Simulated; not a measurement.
# Electrostatic energy and pressure of the pseudo-ions in fcc iridium by the ion-sphere model

The output of a plane-wave calculation usually lists an Ewald energy: the energy of the pseudo-ions, taken as point charges in a uniform background that makes the crystal neutral. A hand estimate shows whether the printed value fits the valence charge and the cell volume, and how strongly this one term pulls the crystal together. For face-centred cubic iridium one sphere is enough. The first attempt below contains an error, which a second route to the same energy exposes and which is then corrected.

## From the lattice to one sphere

In Fourier space every Coulomb energy carries a factor $1/G^2$, which diverges at $G=0$. For ions of charge $Ze$ and $Z$ electrons an atom, the diverging parts of the ion-ion, ion-electron and electron-electron energies stand in the proportion

$$\tfrac12 Z^2 - Z^2 + \tfrac12 Z^2 = 0,$$

so the code may drop them together. A uniform charge density has only a $G=0$ component. Dropping that component from the ion-ion energy therefore amounts to placing the ions in a uniform background of opposite charge.

Each ion with its share of background fills a Wigner-Seitz cell of volume $V_a$. The approximation replaces this polyhedron by a sphere of equal volume,

$$V_a=\frac{4\pi}{3}r_s^3 .$$

The sphere is neutral and its charge is spherically symmetric, so by Gauss's law it has no field outside. The spheres are then treated as not interacting, although equal-volume spheres on the lattice sites overlap a little and leave gaps elsewhere. What remains is the energy of one ion in one sphere.

| quantity | symbol | value | unit | origin |
| --- | --- | --- | --- | --- |
| volume an atom | $V_a$ | 13.835 | Å³ | computed [1] |
| valence charge of the Ir pseudo-ion | $Z$ | 17 | e | property of the data set used in the run |

[1] Computed: unnamed code, plane-wave PAW DFT, LDA; relaxation of a reference phase for chemical potentials.

Constants: $e^2/4\pi\varepsilon_0$ = 14.4 eV Å; 160.22 GPa per eV/Å³.

The volume comes from a relaxation whose starting structure was taken from the Crystallography Open Database.

The runs behind the computed values (settings):

| task | program | k mesh | cutoff | occupations | volume an atom (Å³) |
| --- | --- | --- | --- | --- | --- |
| relaxation | unnamed code | 17×17×17 | 420 eV | fermi-dirac 0.05 eV | 13.835 |

## First attempt

The radius of the sphere is

$$r_s=\left(\frac{3V_a}{4\pi}\right)^{1/3}=\left(\frac{3\times13.835\ \text{Å}^3}{4\pi}\right)^{1/3}=1.4892\ \text{Å}.$$

The background has charge density $-\rho_0$, with $\rho_0=3Ze/(4\pi r_s^3)$. Its attraction to the ion is

$$E_1=-\int_0^{r_s}\frac{Ze}{4\pi\varepsilon_0 r}\,\rho_0\,4\pi r^2\,dr
=-\frac{Z^2e^2}{4\pi\varepsilon_0}\,\frac{3}{r_s^3}\int_0^{r_s}r\,dr
=-\frac32\,\frac{Z^2e^2}{4\pi\varepsilon_0 r_s},$$

$$E_1=-1.5\times\frac{17^2\times14.400\ \text{eV Å}}{1.4892\ \text{Å}}=-4191.8\ \text{eV}.$$

The background also repels itself. Let it be built up from the centre. When it has reached radius $r$, it holds a charge of magnitude $q=Ze\,r^3/r_s^3$, and the next shell adds $dq=3Ze\,r^2dr/r_s^3$. The work is

$$\int\frac{q\,dq}{4\pi\varepsilon_0 r}=\frac{Z^2e^2}{4\pi\varepsilon_0}\,\frac{3}{r_s^6}\int_0^{r_s}r^4\,dr=\frac35\,\frac{Z^2e^2}{4\pi\varepsilon_0 r_s}.$$

Since the background acts on itself, each pair of charge elements must be counted only once, which brings in a factor $\tfrac12$:

$$E_2=\frac{3}{10}\,\frac{Z^2e^2}{4\pi\varepsilon_0 r_s}=0.3\times\frac{17^2\times14.400\ \text{eV Å}}{1.4892\ \text{Å}}=838.36\ \text{eV}.$$

The sum is

$$E=E_1+E_2=-4191.8\ \text{eV}+838.4\ \text{eV}=-3353.4\ \text{eV}.$$

## A check by assembling the neutral sphere

The whole energy can also be found in one integral. The ion is put in place first, and the background is then brought in shell by shell. With $x=r/r_s$, a shell arriving at $x$ meets the net charge $Ze(1-x^3)$, so that

$$E=-\frac{Z^2e^2}{4\pi\varepsilon_0 r_s}\int_0^1\frac{1-x^3}{x}\,3x^2\,dx
=-\frac{Z^2e^2}{4\pi\varepsilon_0 r_s}\left(\frac32-\frac35\right)
=-\frac{9}{10}\,\frac{Z^2e^2}{4\pi\varepsilon_0 r_s}.$$

The first attempt has the coefficient $-\frac32+\frac3{10}=-\frac65$. The two routes describe the same sphere, so one of them is wrong.

The attraction, $\frac32$, agrees in both. The repulsion differs by a factor of two, and the fault is the added $\tfrac12$. In the shell-by-shell construction each new shell meets only the charge already present, so every pair has been counted once. The factor $\tfrac12$ belongs to a different formula, in which the full charge density is multiplied by the potential of the finished sphere.

## Corrected energy and pressure

The self-energy of the background is therefore

$$E_2=\frac35\,\frac{Z^2e^2}{4\pi\varepsilon_0 r_s}=0.6\times\frac{17^2\times14.400\ \text{eV Å}}{1.4892\ \text{Å}}=1676.7\ \text{eV},$$

and the electrostatic energy an atom is

$$E=-4191.8\ \text{eV}+1676.7\ \text{eV}=-2515.1\ \text{eV}.$$

At fixed $Z$ the energy varies as $1/r_s$, hence as $V_a^{-1/3}$. Then $dE/dV_a=-E/(3V_a)$, and

$$P=-\frac{dE}{dV_a}=\frac{E}{3V_a}.$$

With $1\ \text{eV/Å}^3=160.22\ \text{GPa}$,

$$P=\frac{-2515.1\ \text{eV}}{3\times13.835\ \text{Å}^3}\times160.22\ \frac{\text{GPa}}{\text{eV/Å}^3}=-9709\ \text{GPa}.$$

The negative sign means that this term favours contraction.

| quantity | estimate | reference | unit | estimate less reference |
| --- | --- | --- | --- | --- |
| electrostatic energy an atom, against the Ewald sum of the run | −2515.1 | −2503.4 (a) | eV | −12 (−0.5 %) |

(a) Full calculation, as in [1].

## What the comparison shows

The reference is the computed Ewald sum of the same run, with the same charge and volume. The comparison therefore tests only the replacement of the lattice by separate spheres. The estimate is too negative by about 12 eV, or half a per cent, far more than the rounding of the constants can cause. The cause is the shape of the cell. The direction is the required one: the ion-sphere energy is a lower bound to the energy of equal point charges in a uniform background, known as the Lieb–Narnhofer bound. The miss is small because the face-centred cubic cell is nearly a sphere.

The model cannot be used to compare crystal structures. It depends on volume alone and gives every structure of the same atomic volume the same energy, while its error of 12 eV is far larger than the differences that decide between structures. That task needs the exact lattice sum.

Nor is the pressure one that a gauge could read. In the relaxed crystal the total pressure is close to zero, so all the other terms of the total energy together must cancel this one almost completely. They are the Hartree, ion-electron, kinetic and exchange-correlation terms, with the PAW corrections near the nuclei. The estimate does not show how much each of them contributes. Such a division would also depend on the convention for $G=0$, because only the sum of the ion-ion, ion-electron and electron-electron Coulomb energies is independent of it.

## The limiting input

The energy scales as $Z^2V_a^{-1/3}$ and the pressure as $Z^2V_a^{-4/3}$. The charge $Z$ is exact for a given pseudo-ion, but it is a choice: the value 17 includes the 5s and 5p electrons. With only the nine outer electrons as valence, both results would fall to less than a third at the same volume.

Once $Z$ is fixed, the volume is the only input in real doubt. For a heavy transition metal an LDA volume may be off by roughly one or two per cent. This would shift the energy by less than one per cent and the pressure by up to about three. In the comparison above this doubt drops out, because both energies use the same volume; there the spherical cell sets the limit.

Measured cost: 17 s on 1 thread of Arm Neoverse V2, overloaded host (cell relaxation, LDA, Ir, 1 atom, k-mesh 17×17×17, cutoff 420 eV).
